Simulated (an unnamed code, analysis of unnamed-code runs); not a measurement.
# The complex V_Na-I_F in NaF (Fm-3m) at charge −1

Aim: the structure, spin and electronic states of V_Na-I_F in NaF (Fm-3m) with charge −1. The model is a cell of 54 host atoms with 1 site emptied and 1 I put on a site of the host.

Program: the unnamed code. Level of theory: plane-wave PAW DFT, PBEsol; relaxation and single points of a defect supercell at fixed charge in a uniform background. Results are calculated unless marked as measured.

## Step 1: Starting point

The cell holds 53 atoms: 26 Na, 26 F and 1 I. Cell: a = 9.817 Å, b = 9.817 Å, c = 9.817 Å, α = 60.0°, β = 60.0°, γ = 60.0°. It derives from NaF (space group Fm-3m). Nearest the centre at fractional (0.583, 0.583, 0.417): I28 at 1.16 Å, Na35 at 2.59 Å, Na47 at 2.59 Å, F32 at 2.59 Å, Na33 at 2.59 Å, Na45 at 2.59 Å, F44 at 2.59 Å, F34 at 2.59 Å. The cell carries charge −1.

Screening for the image-charge correction: ε∞ = 1.89, ε0 = 5.29, from a response run on this crystal (DFPT, PBEsol) at that run's own cell.

The cell's shortest repeat is 9.8 Å.

Spin is on, and the cell's moment is fixed at 2 μB.

## Step 2: Relaxing the atoms, PBEsol

Each atom starts 0.05 Å or so off its site in a random direction: a symmetric start keeps its symmetry, and would miss off-centre moves and Jahn–Teller distortions. Forces are taken at the zone centre alone. The cell holds 1 electron more than the neutral one, with a uniform background that keeps it neutral on the whole. The moment is locked at 2 μB to get this spin state; other moments, where tried, are runs of their own.

The input, qm1_M2.relax_smeared/input.yaml:

```yaml
crystal:
  lattice:
    - [0.0, 6.94172331, 6.94172331]
    - [6.94172331, 0.0, 6.94172331]
    - [6.94172331, 6.94172331, 0.0]
  atoms:
    - { symbol: Na, position: [0.0, 0.0, 0.0] }
    - { symbol: F, position: [0.16666667, 0.16666667, 0.16666667] }
    - { symbol: Na, position: [0.0, 0.0, 0.33333333] }
    - { symbol: F, position: [0.16666667, 0.16666667, 0.5] }
    - { symbol: Na, position: [0.0, 0.0, 0.66666667] }
    - { symbol: F, position: [0.16666667, 0.16666667, 0.83333333] }
    - { symbol: Na, position: [0.0, 0.33333333, 0.0] }
    - { symbol: F, position: [0.16666667, 0.5, 0.16666667] }
    - { symbol: Na, position: [0.0, 0.33333333, 0.33333333] }
    - { symbol: F, position: [0.16666667, 0.5, 0.5] }
    - { symbol: Na, position: [0.0, 0.33333333, 0.66666667] }
    - { symbol: F, position: [0.16666667, 0.5, 0.83333333] }
    - { symbol: Na, position: [0.0, 0.66666667, 0.0] }
    - { symbol: F, position: [0.16666667, 0.83333333, 0.16666667] }
    - { symbol: Na, position: [0.0, 0.66666667, 0.33333333] }
    - { symbol: F, position: [0.16666667, 0.83333333, 0.5] }
    - { symbol: Na, position: [0.0, 0.66666667, 0.66666667] }
    - { symbol: F, position: [0.16666667, 0.83333333, 0.83333333] }
    - { symbol: Na, position: [0.33333333, 0.0, 0.0] }
    - { symbol: F, position: [0.5, 0.16666667, 0.16666667] }
    - { symbol: Na, position: [0.33333333, 0.0, 0.33333333] }
    - { symbol: F, position: [0.5, 0.16666667, 0.5] }
    - { symbol: Na, position: [0.33333333, 0.0, 0.66666667] }
    - { symbol: F, position: [0.5, 0.16666667, 0.83333333] }
    - { symbol: Na, position: [0.33333333, 0.33333333, 0.0] }
    - { symbol: F, position: [0.5, 0.5, 0.16666667] }
    - { symbol: Na, position: [0.33333333, 0.33333333, 0.33333333] }
    - { symbol: I, position: [0.5, 0.5, 0.5] }
    - { symbol: Na, position: [0.33333333, 0.33333333, 0.66666667] }
    - { symbol: F, position: [0.5, 0.5, 0.83333333] }
    - { symbol: Na, position: [0.33333333, 0.66666667, 0.0] }
    - { symbol: F, position: [0.5, 0.83333333, 0.16666667] }
    - { symbol: Na, position: [0.33333333, 0.66666667, 0.33333333] }
    - { symbol: F, position: [0.5, 0.83333333, 0.5] }
    - { symbol: Na, position: [0.33333333, 0.66666667, 0.66666667] }
    - { symbol: F, position: [0.5, 0.83333333, 0.83333333] }
    - { symbol: Na, position: [0.66666667, 0.0, 0.0] }
    - { symbol: F, position: [0.83333333, 0.16666667, 0.16666667] }
    - { symbol: Na, position: [0.66666667, 0.0, 0.33333333] }
    - { symbol: F, position: [0.83333333, 0.16666667, 0.5] }
    - { symbol: Na, position: [0.66666667, 0.0, 0.66666667] }
    - { symbol: F, position: [0.83333333, 0.16666667, 0.83333333] }
    - { symbol: Na, position: [0.66666667, 0.33333333, 0.0] }
    - { symbol: F, position: [0.83333333, 0.5, 0.16666667] }
    - { symbol: Na, position: [0.66666667, 0.33333333, 0.33333333] }
    - { symbol: F, position: [0.83333333, 0.5, 0.5] }
    - { symbol: Na, position: [0.66666667, 0.33333333, 0.66666667] }
    - { symbol: F, position: [0.83333333, 0.5, 0.83333333] }
    - { symbol: Na, position: [0.66666667, 0.66666667, 0.0] }
    - { symbol: F, position: [0.83333333, 0.83333333, 0.16666667] }
    - { symbol: F, position: [0.83333333, 0.83333333, 0.5] }
    - { symbol: Na, position: [0.66666667, 0.66666667, 0.66666667] }
    - { symbol: F, position: [0.83333333, 0.83333333, 0.83333333] }
  host:
    repeats: [3, 3, 3]
    atoms:
      - { symbol: Na, position: [0.0, 0.0, 0.0] }
      - { symbol: F, position: [0.5, 0.5, 0.5] }
total_charge: -1
basis:
  ecutwfc: 420
  xc_grid: 2
hamiltonian:
  xc: pbesol
  pseudopotentials: { kind: paw, paw: { folder: soft_1 }, xc_functional: pbe }
kpoints:
  mp_grid: { grid: [1, 1, 1] }
magnetization:
  spin_polarized: true
  initial_magnetization: 2
  spin_locking: { lock_magnetization: hard }
scf:
  occupations: { method: fermi_dirac, width: 0.01 }
  max_iter: 100
output:
  forces: true
  charged_corrections:
    epsilon: 1.89
    static_epsilon: 5.29
    defect_position: [0.583333, 0.583333, 0.416667]
relax:
  f_tol: 0.01
  max_steps: 80
  random_displacement: { amplitude: 0.05, seed: 3801 }
checkpoint:
  write: "../qm1_M2.relax_smeared.run"
  compress: false
  write_wavefunctions: true
  write_every: 100000
```

Launch:

```sh
$ dft run input.yaml --threads 4 --pin off --max-ram 7536MiB --backend cpu --events-out ev --progress --plain --runs-dir out
```

Numbers of over 12 decimals in the logs are rounded to 6 here.

The program printed:

```text
[... repeated set-up lines and file paths are left out, and long positions are rounded to six places ...]
Engine: dft, aarch64-unknown-linux-gnu
Pseudopotentials: kind: paw
Pseudopotential: Na, paw, valence charge 9, recommended cutoff 420 eV (normal), soft_1/Na.paw
Pseudopotential: F, paw, valence charge 7, recommended cutoff 420 eV (normal), soft_1/F.paw
Pseudopotential: I, paw, valence charge 17, recommended cutoff 420 eV (normal), soft_1/I.paw
Functional definition: PBEsol
  exchange = pbesol_x
  correlation = pbesol_c
Crystal: 53 atoms, lattice volume = 669.009 Å³
Basis set: ecut = 420 eV, 13107 PW (Γ), exchange–correlation on 144×144×144 points (8 copies of the dense FFT grid, shifted against one another)
Bands: 271, of which v1, the nominal top of the filled ones, is band 217 counted from 1 (216 counted from 0)
Symmetry: 1 space group operations
k-points: 1
Non-local potential: Na, projectors of the file, l = 0: 3, l = 1: 2, l = 2: 1
Non-local potential: F, projectors of the file, l = 0: 2, l = 1: 2, l = 2: 1
Non-local potential: I, projectors of the file, l = 0: 2, l = 1: 2, l = 2: 2, l = 3: 1
PAW form: soft (Blöchl's): semilocal exchange-correlation on the pseudo side does not see the compensation charge
PAW frozen core: Na, regenerated for the run's functional, and the local potential with it (the file was generated under x = pbe(κ = 0.804, μ = 0.219515), c = pbe(β = 0.066725))
PAW frozen core: F, regenerated for the run's functional, and the local potential with it (the file was generated under x = pbe(κ = 0.804, μ = 0.219515), c = pbe(β = 0.066725))
PAW frozen core: I, regenerated for the run's functional, and the local potential with it (the file was generated under x = pbe(κ = 0.804, μ = 0.219515), c = pbe(β = 0.066725))
PAW one-centre angular grid: Na, 110 points (default); XC on 64 Gauss nodes
PAW one-centre angular grid: F, 110 points (default); XC on 64 Gauss nodes
PAW one-centre angular grid: I, 590 points (default); XC on 64 Gauss nodes
Initial density: superposition of atomic densities (chi_scale 0.1, normalization cell, long waves kept (reshape's long-wave potential 0.56 eV rms))
Starting moments: Σ|m| = 2 μB on 53 of 53 sites
Initial wavefunctions: pseudopotential atomic-orbital guess
Functional: x = pbesol(κ = 0.804, μ = 0.123457), c = pbesol(β = 0.046)
SCF iter   1: F=—  HF=-66748.570327 eV  |F-HF|=—  |Δ(HF+E_count)|=         —  Δρ=1.15e-1 (↑1.07e-1 ↓1.15e-1)  dr2=2.54e2  dr2_m=1.09e0  M=2.000 μB ∫|m|=2.004 μB  β_m=0.30  ethr=3.10e-3  ⟨swp⟩=8.0  Hψ=2444  notcnv=0
preconditioner: auto → Resta (q_TF=auto, 2.538 Å⁻¹)  ε∞=4.5  [insulator: Δε(μ)=0.320 eV  Ē_g=9.750 eV  σ=0.010 eV  W_gap=1.00  n_scr=168 (ndim 8)  ℏωp=18.3 eV  f_vac=0.005  D(μ)=0.00/eV (n_scr^D=0)  ε∞_Penn≈4.5]
spin=Collinear: Resta preconditioning applied to the charge; magnetization (m = ρ↑ − ρ↓) channel mixes plain (no charge-response kernel on spin).
SCF iter   2: F=—  HF=-66686.381232 eV  |F-HF|=—  |Δ(HF+E_count)|=    6.22e1  Δρ=5.20e-2 (↑4.09e-2 ↓5.20e-2)  dr2=5.41e1  dr2_m=1.01e0  M=2.000 μB ∫|m|=2.033 μB  β_m=0.38  ethr=3.10e-3  ⟨swp⟩=3.5  Hψ=1025  notcnv=0  defer=94
SCF iter   3: F=—  HF=-66672.753301 eV  |F-HF|=—  |Δ(HF+E_count)|=    1.36e1  Δρ=4.22e-2 (↑1.94e-2 ↓4.22e-2)  dr2=2.35e1  dr2_m=1.54e0  M=2.000 μB ∫|m|=2.039 μB  β_m=0.38  ethr=3.10e-3  ⟨swp⟩=3.0  Hψ=1022  notcnv=0  defer=94
SCF iter   4: F=—  HF=-66669.390154 eV  |F-HF|=—  |Δ(HF+E_count)|=    3.36e0  Δρ=2.37e-2 (↑1.19e-2 ↓2.37e-2)  dr2=6.73e0  dr2_m=5.32e-1  M=2.000 μB ∫|m|=2.050 μB  β_m=0.48  ethr=3.10e-3  ⟨swp⟩=2.5  Hψ=916  notcnv=0  defer=95
SCF iter   5: F=—  HF=-66668.376666 eV  |F-HF|=—  |Δ(HF+E_count)|=    1.01e0  Δρ=2.41e-2 (↑8.66e-3 ↓2.41e-2)  dr2=5.77e0  dr2_m=5.91e-1  M=2.000 μB ∫|m|=2.039 μB  β_m=0.45  ethr=1.55e-3  ⟨swp⟩=2.0  Hψ=809  notcnv=0  defer=95
SCF iter   6: F=—  HF=-66667.882446 eV  |F-HF|=—  |Δ(HF+E_count)|=   4.94e-1  Δρ=1.11e-2 (↑3.69e-3 ↓1.11e-2)  dr2=1.09e0  dr2_m=1.79e-1  M=2.000 μB ∫|m|=2.059 μB  β_m=0.52  ethr=1.33e-3  ⟨swp⟩=3.0  Hψ=595  notcnv=0  defer=95
SCF iter   7: F=—  HF=-66667.847904 eV  |F-HF|=—  |Δ(HF+E_count)|=   3.45e-2  Δρ=9.49e-3 (↑3.01e-3 ↓9.49e-3)  dr2=8.29e-1  dr2_m=1.06e-1  M=2.000 μB ∫|m|=2.059 μB  β_m=0.47  ethr=2.51e-4  ⟨swp⟩=2.5  Hψ=810  notcnv=0  defer=95
SCF iter   8: F=—  HF=-66667.778779 eV  |F-HF|=—  |Δ(HF+E_count)|=   6.91e-2  Δρ=4.32e-3 (↑1.17e-3 ↓4.32e-3)  dr2=2.16e-1  dr2_m=2.80e-2  M=2.000 μB ∫|m|=2.066 μB  β_m=0.52  ethr=1.91e-4  ⟨swp⟩=3.0  Hψ=639  notcnv=0  defer=95
SCF iter   9: F=—  HF=-66667.760087 eV  |F-HF|=—  |Δ(HF+E_count)|=   1.87e-2  Δρ=2.06e-3 (↑7.53e-4 ↓2.06e-3)  dr2=5.33e-2  dr2_m=4.95e-3  M=2.000 μB ∫|m|=2.068 μB  β_m=0.48  ethr=4.98e-5  ⟨swp⟩=3.5  Hψ=691  notcnv=0  defer=95
SCF iter  10: F=—  HF=-66667.756203 eV  |F-HF|=—  |Δ(HF+E_count)|=   3.88e-3  Δρ=1.32e-3 (↑3.66e-4 ↓1.32e-3)  dr2=1.06e-2  dr2_m=2.58e-3  M=2.000 μB ∫|m|=2.067 μB  β_m=0.73  ethr=1.23e-5  ⟨swp⟩=3.0  Hψ=656  notcnv=0  defer=95
SCF iter  11: F=—  HF=-66667.757948 eV  |F-HF|=—  |Δ(HF+E_count)|=   1.75e-3  Δρ=8.77e-4 (↑2.03e-4 ↓8.77e-4)  dr2=9.14e-3  dr2_m=1.02e-3  M=2.000 μB ∫|m|=2.068 μB  β_m=0.67  ethr=2.45e-6  ⟨swp⟩=3.0  Hψ=745  notcnv=0  defer=95
SCF iter  12: F=—  HF=-66667.757993 eV  |F-HF|=—  |Δ(HF+E_count)|=   4.46e-5  Δρ=4.68e-4 (↑2.19e-4 ↓4.68e-4)  dr2=2.05e-3  dr2_m=1.99e-4  M=2.000 μB ∫|m|=2.067 μB  β_m=0.58  ethr=2.11e-6  ⟨swp⟩=2.5  Hψ=716  notcnv=0  defer=95
SCF iter  13: F=—  HF=-66667.758931 eV  |F-HF|=—  |Δ(HF+E_count)|=   9.38e-4  Δρ=2.13e-4 (↑6.92e-5 ↓2.13e-4)  dr2=4.57e-4  dr2_m=5.77e-5  M=2.000 μB ∫|m|=2.068 μB  β_m=0.69  ethr=4.71e-7  ⟨swp⟩=2.0  Hψ=619  notcnv=0  defer=95
SCF iter  14: F=—  HF=-66667.759001 eV  |F-HF|=—  |Δ(HF+E_count)|=   7.05e-5  Δρ=3.76e-4 (↑7.13e-5 ↓3.76e-4)  dr2=1.17e-3  dr2_m=1.94e-4  M=2.000 μB ∫|m|=2.067 μB  β_m=0.54  ethr=1.05e-7  ⟨swp⟩=2.0  Hψ=616  notcnv=0  defer=95  recentre
SCF iter  15: F=—  HF=-66667.758963 eV  |F-HF|=—  |Δ(HF+E_count)|=   3.84e-5  Δρ=1.44e-4 (↑3.26e-5 ↓1.44e-4)  dr2=1.96e-4  dr2_m=2.64e-5  M=2.000 μB ∫|m|=2.068 μB  β_m=0.51  ethr=1.05e-7  ⟨swp⟩=2.0  Hψ=613  notcnv=0  defer=95
SCF iter  16: F=—  HF=-66667.758970 eV  |F-HF|=—  |Δ(HF+E_count)|=   6.50e-6  Δρ=3.56e-5 (↑1.18e-5 ↓3.56e-5)  dr2=1.28e-5  dr2_m=1.32e-6  M=2.000 μB ∫|m|=2.067 μB  β_m=0.41  ethr=4.51e-8  ⟨swp⟩=2.0  Hψ=608  notcnv=0  defer=95
SCF iter  17: F=—  HF=-66667.758970 eV  |F-HF|=—  |Δ(HF+E_count)|=   5.94e-7  Δρ=1.46e-5 (↑5.17e-6 ↓1.46e-5)  dr2=2.77e-6  dr2_m=2.82e-7  M=2.000 μB ∫|m|=2.067 μB  β_m=0.45  ethr=2.96e-9  ⟨swp⟩=2.0  Hψ=614  notcnv=0  defer=95
[...]
relax step   9: F+E_penalty+E_count = -66673.47911734 eV  Δ(F+E_penalty+E_count) = -8.627e-2 eV  max|allowed force component| = 1.040e-1 eV/Å  Δτ_max = 0.1932 Å  (8 SCF iters, dr2 threshold 2.46e-5 eV, accepted)
relax step  10: F+E_penalty+E_count = -66673.53454736 eV  Δ(F+E_penalty+E_count) = -5.543e-2 eV  max|allowed force component| = 1.380e-1 eV/Å  Δτ_max = 0.1775 Å  (9 SCF iters, dr2 threshold 1.56e-6 eV, accepted)
relax step  11: F+E_penalty+E_count = -66673.56488141 eV  Δ(F+E_penalty+E_count) = -3.033e-2 eV  max|allowed force component| = 1.058e-1 eV/Å  Δτ_max = 0.0397 Å  (8 SCF iters, dr2 threshold 2.75e-6 eV, accepted)
relax step  12: F+E_penalty+E_count = -66673.58302956 eV  Δ(F+E_penalty+E_count) = -1.815e-2 eV  max|allowed force component| = 6.907e-2 eV/Å  Δτ_max = 0.0788 Å  (7 SCF iters, dr2 threshold 6.58e-6 eV, accepted)
relax step  13: F+E_penalty+E_count = -66673.58476553 eV  Δ(F+E_penalty+E_count) = -1.736e-3 eV  max|allowed force component| = 5.567e-2 eV/Å  Δτ_max = 0.0256 Å  (7 SCF iters, dr2 threshold 2.03e-6 eV, accepted)
relax step  14: F+E_penalty+E_count = -66673.58600902 eV  Δ(F+E_penalty+E_count) = -1.243e-3 eV  max|allowed force component| = 1.350e-2 eV/Å  Δτ_max = 0.0142 Å  (7 SCF iters, dr2 threshold 1.32e-6 eV, accepted)
SCF iter   1: F=—  HF=-66673.585450 eV  |F-HF|=—  |Δ(HF+E_count)|=         —  Δρ=2.75e-4 (↑2.52e-4 ↓2.75e-4)  dr2=9.89e-4  dr2_m=2.71e-5  M=2.000 μB ∫|m|=2.082 μB  β_m=0.30  ethr=2.11e-6  ⟨swp⟩=6.0  Hψ=1255  notcnv=0  defer=91
SCF iter   2: F=—  HF=-66673.585224 eV  |F-HF|=—  |Δ(HF+E_count)|=   2.27e-4  Δρ=1.92e-4 (↑1.74e-4 ↓1.92e-4)  dr2=4.76e-4  dr2_m=1.37e-5  M=2.000 μB ∫|m|=2.082 μB  β_m=0.63  ethr=2.28e-7  ⟨swp⟩=2.0  Hψ=628  notcnv=0  defer=88
SCF iter   3: F=—  HF=-66673.585043 eV  |F-HF|=—  |Δ(HF+E_count)|=   1.81e-4  Δρ=2.76e-5 (↑2.14e-5 ↓2.76e-5)  dr2=9.97e-6  dr2_m=2.88e-7  M=2.000 μB ∫|m|=2.082 μB  β_m=0.63  ethr=1.10e-7  ⟨swp⟩=2.0  Hψ=834  notcnv=0  defer=88
SCF iter   4: F=—  HF=-66673.586148 eV  |F-HF|=—  |Δ(HF+E_count)|=   1.11e-3  Δρ=1.47e-5 (↑1.13e-5 ↓1.47e-5)  dr2=2.67e-6  dr2_m=8.18e-8  M=2.000 μB ∫|m|=2.082 μB  β_m=0.60  ethr=2.30e-9  ⟨swp⟩=2.0  Hψ=824  notcnv=0  defer=88
SCF iter   5: F=—  HF=-66673.586148 eV  |F-HF|=—  |Δ(HF+E_count)|=   3.44e-7  Δρ=5.24e-6 (↑5.08e-6 ↓5.24e-6)  dr2=4.43e-7  dr2_m=5.86e-9  M=2.000 μB ∫|m|=2.082 μB  β_m=0.65  ethr=6.16e-10  ⟨swp⟩=2.0  Hψ=823  notcnv=0  defer=88
iter 6 did not close the SCF: its close was put off for a magnetic moment that had not settled (scf_convergence_deferred on its scf_iter line)
SCF iter   6: F=-66673.586148 eV  HF=-66673.586148 eV  |F-HF|=5.50e-8  |Δ(HF+E_count)|=   5.12e-8  Δρ=2.50e-6 (↑1.60e-6 ↓2.50e-6)  dr2=8.98e-8  dr2_m=3.10e-9  M=2.000 μB ∫|m|=2.082 μB  β_m=0.61  ethr=2.30e-11  ⟨swp⟩=4.0  Hψ=1633  notcnv=0
SCF iter   7: F=-66673.586148 eV  HF=-66673.586148 eV  |F-HF|=1.46e-11  |Δ(HF+E_count)|=   1.14e-8  Δρ=4.64e-7 (↑3.70e-7 ↓4.64e-7)  dr2=3.92e-9  dr2_m=9.36e-11  M=2.000 μB ∫|m|=2.082 μB  ethr=2.07e-11  ⟨swp⟩=2.0  Hψ=1489  notcnv=0
SCF 15 converged in 7 iterations: F = -66673.586148 eV  dr2 = 3.92e-9
relax step  15: F+E_penalty+E_count = -66673.58614798 eV  Δ(F+E_penalty+E_count) = -1.390e-4 eV  max|allowed force component| = 7.365e-3 eV/Å  Δτ_max = 0.0058 Å  (7 SCF iters, accepted)
NSCF: frozen V_eff on 1 k-points
the band table was solved once a step of the walk had ended and its energy, with any forces and stress, was formed, with the checks that follow a solve (1913 applications of the Hamiltonian). They found nothing against the state; [...]
SCF converged after 7 iterations
Stability checked in part: among states of this total moment the steps that led to this state did not find it unstable. No probe was made; neither looks for a lower state of another moment (fixed_total_moment; see scf.lower_state_search)
Magnetization: 2.0000 μB (218.0000 up, 216.0000 down)
Absolute magnetization: 2.0646 μB (∫|ρ↑−ρ↓|, with the PAW one-centre terms)
Spin contamination: 0.0019 ħ² per cell (⟨S²⟩ above its minimum at these occupations)
Per-site moments (μB) at R_I (Å): [(0.00328193, 0.896651), (0.00157849, 0.939532), (0.00525607, 0.951036), [... 50 left out ...]
Free energy (F): -66673.586148 eV
Harris-Foulkes:  -66673.586148 eV  (|F-HF|=1.46e-11)
Internal energy: -66673.586148 eV  (E = F + TS)
E sigma→0 (E₀):  -66673.586148 eV
Fermi energy:    5.605062 (↑ 8.218019, ↓ 3.675334) eV
--- Per-component energies (eV) ---
  E_band       = -6360.586727
  E_kinetic    = 8294.443218
  E_local      = -49933.451941  (includes V_loc(G=0)·N_el)
  E_nonlocal   = 9646.531015
  E_hartree    = 17155.596945
  E_xc         = -3066.323065
  E_vxc        = -3933.450537  (∫ρ·V_xc dr)
  E_paw        = -17219.986725  (= ΣΔE_a)
  E_vpaw       = -4745.871925  (= ΣTr[D̂ρ^β])
  E_aug_tail   = 0.017217  (compensation charges beyond the density's cutoff)
  E_ewald      = -31553.350496
  E_core_change = 2.937684  (= ΣΔE_core)
  E_smearing   = -0.000000  (= −TS)
  E_closure    = -0.000000  (closes the sum)
  E_deformation_potential = -13.093439  (in the stress; not in F)
  Σ components = -66673.586148   (vs F -66673.586148, Δ=0.00e0)
--- Forces (eV/Å), atoms counted from 1 ---
  atom   1  Na    -0.00020333     0.00010239     0.00002611
  atom   2  F      0.00134504    -0.00131856     0.00015652
  [... 25 atoms left out ...]
  atom  28  I     -0.00112104    -0.00029528     0.00347829
  atom  29  Na    -0.00036753     0.00014050    -0.00068962
  [... 2 atoms left out ...]
  atom  32  F     -0.00003663    -0.00254512     0.00313949
  atom  33  Na    -0.00003426    -0.00100298     0.00140389
  atom  34  F     -0.00726564     0.00025190    -0.00142465
  atom  35  Na     0.00023030     0.00016431    -0.00178676
  [... 8 atoms left out ...]
  atom  44  F      0.00736552    -0.00006655    -0.00132844
  atom  45  Na    -0.00056199     0.00029651    -0.00251766
  atom  46  F      0.00021482     0.00199282     0.00329927
  atom  47  Na    -0.00019008     0.00092178     0.00107172
  [... 6 atoms left out ...]
  max |Σ_I F_I| component: 3.29e-5 eV/Å
--- Charged-cell corrections in eV (Makov–Payne, q = -1.000 e, ε = 5.290) ---
  F (periodic)     = -66673.586148  (uncorrected; the corrections below are reported, never added to it)
  E_corr1          = +0.449464  (monopole, q²α_M/2εL)
  F Makov-Payne    = -66673.136684  (F + E_corr1; no measured alignment; for a localised charge, not one spread in a band: unchecked)
  no potential alignment in this run, which stands beside a crystal: run the host's input off dft write-host-input, and read the two finished runs by dft place-levels (neither reads a slab, a wire or a sheet, whose cell leaves a vacuum)
--- Band table (eV) ---
  k-point 0 ↑: bands = ["-45.8503", "-45.8123", "-45.8122", "-45.6334", [... 263 left out ...] "15.1382", "15.1627", "15.6359", "15.8131"]
  k-point 0 ↓: bands = ["-45.8387", "-45.8040", "-45.8039", "-45.6287", [... 263 left out ...] "15.2621", "15.3089", "15.7824", "15.9825"]
--- Relaxed structure (15 steps of the walk, 15 accepted, 0 SCFs on fresh bases) ---
  F+E_penalty+E_count = -66673.58614798 eV   max|allowed force component| = 7.365e-3 eV/Å
  atoms:
    - { symbol: Na, position: [-0.001003, -0.000819, 0.000267] }
    - { symbol: F, position: [0.159531, 0.169525, 0.167656] }
    [... 25 atoms left out ...]
    - { symbol: I, position: [0.613524, 0.613755, 0.385758] }
    - { symbol: Na, position: [0.331564, 0.331760, 0.667707] }
    [... 2 atoms left out ...]
    - { symbol: F, position: [0.475067, 0.868022, 0.131400] }
    - { symbol: Na, position: [0.319496, 0.683114, 0.316302] }
    - { symbol: F, position: [0.479635, 0.839509, 0.519612] }
    - { symbol: Na, position: [0.311687, 0.673266, 0.687564] }
    [... 8 atoms left out ...]
    - { symbol: F, position: [0.839295, 0.479839, 0.159976] }
    - { symbol: Na, position: [0.673078, 0.311927, 0.326161] }
    - { symbol: F, position: [0.867889, 0.475201, 0.524209] }
    - { symbol: Na, position: [0.682975, 0.319656, 0.679771] }
    [... 6 atoms left out ...]
```

The job ended after 2.2 min (4 threads of Arm Neoverse V2, shared host; peak memory 1.4 GiB; 8.5 min of CPU time).

Step by step:

```tsv
step	energy less that of the first step (eV)	largest force component (eV/Å)
1	0.0000	5.6327
2	-3.2478	2.4477
3	-4.4506	1.4153
4	-4.8758	0.7954
5	-5.0994	0.5258
6	-5.3115	0.7244
7	-5.4965	0.4785
8	-5.6339	0.2739
9	-5.7201	0.1040
10	-5.7756	0.1380
11	-5.8059	0.1058
12	-5.8241	0.0691
13	-5.8258	0.0557
14	-5.8270	0.0135
15	-5.8272	0.0074
```

The atoms that moved most (Å, from the sites as typed, ahead of the random displacement, the mean shift of all atoms taken out):

```tsv
atom	dx	dy	dz	length
I28	0.001	0.000	1.569	1.569
F46	0.000	0.413	0.059	0.417
F32	0.000	-0.413	0.059	0.417
Na35	0.195	0.000	-0.113	0.225
Na45	-0.194	0.000	-0.112	0.225
F34	0.183	0.000	-0.107	0.212
F44	-0.182	0.000	-0.107	0.212
Na47	0.000	0.209	0.010	0.210
```

The largest force component ends at 0.0074 eV/Å, within the tolerance of 0.01 eV/Å. The energy fell by 5.83 eV, counted from the randomly displaced start.

The atoms nearest to the centre after the run:

```tsv
atom	distance (Å)
I28	0.421
F34	2.708
F44	2.715
Na47	2.764
Na33	2.773
Na35	2.804
Na45	2.811
F46	2.985
F32	2.994
```

(Part 1 of 2 ends here.)

[Logs are printed without paths, hosts, clocks, repeated set-up lines and the standing remarks that a program may print on its own settings, such as how far it seeks lower states.]

[Hosts, paths, dates, database ids (printed as entryN), source tags and the programs' standing remarks are cut or masked in the printed files.]

[A defect's name tells the site on which it was built; relaxed atoms can leave that site.]

[For some hosts the program warned that the k-mesh of the response run may be too coarse for force constants and the static dielectric constant; such warnings are not shown here.]
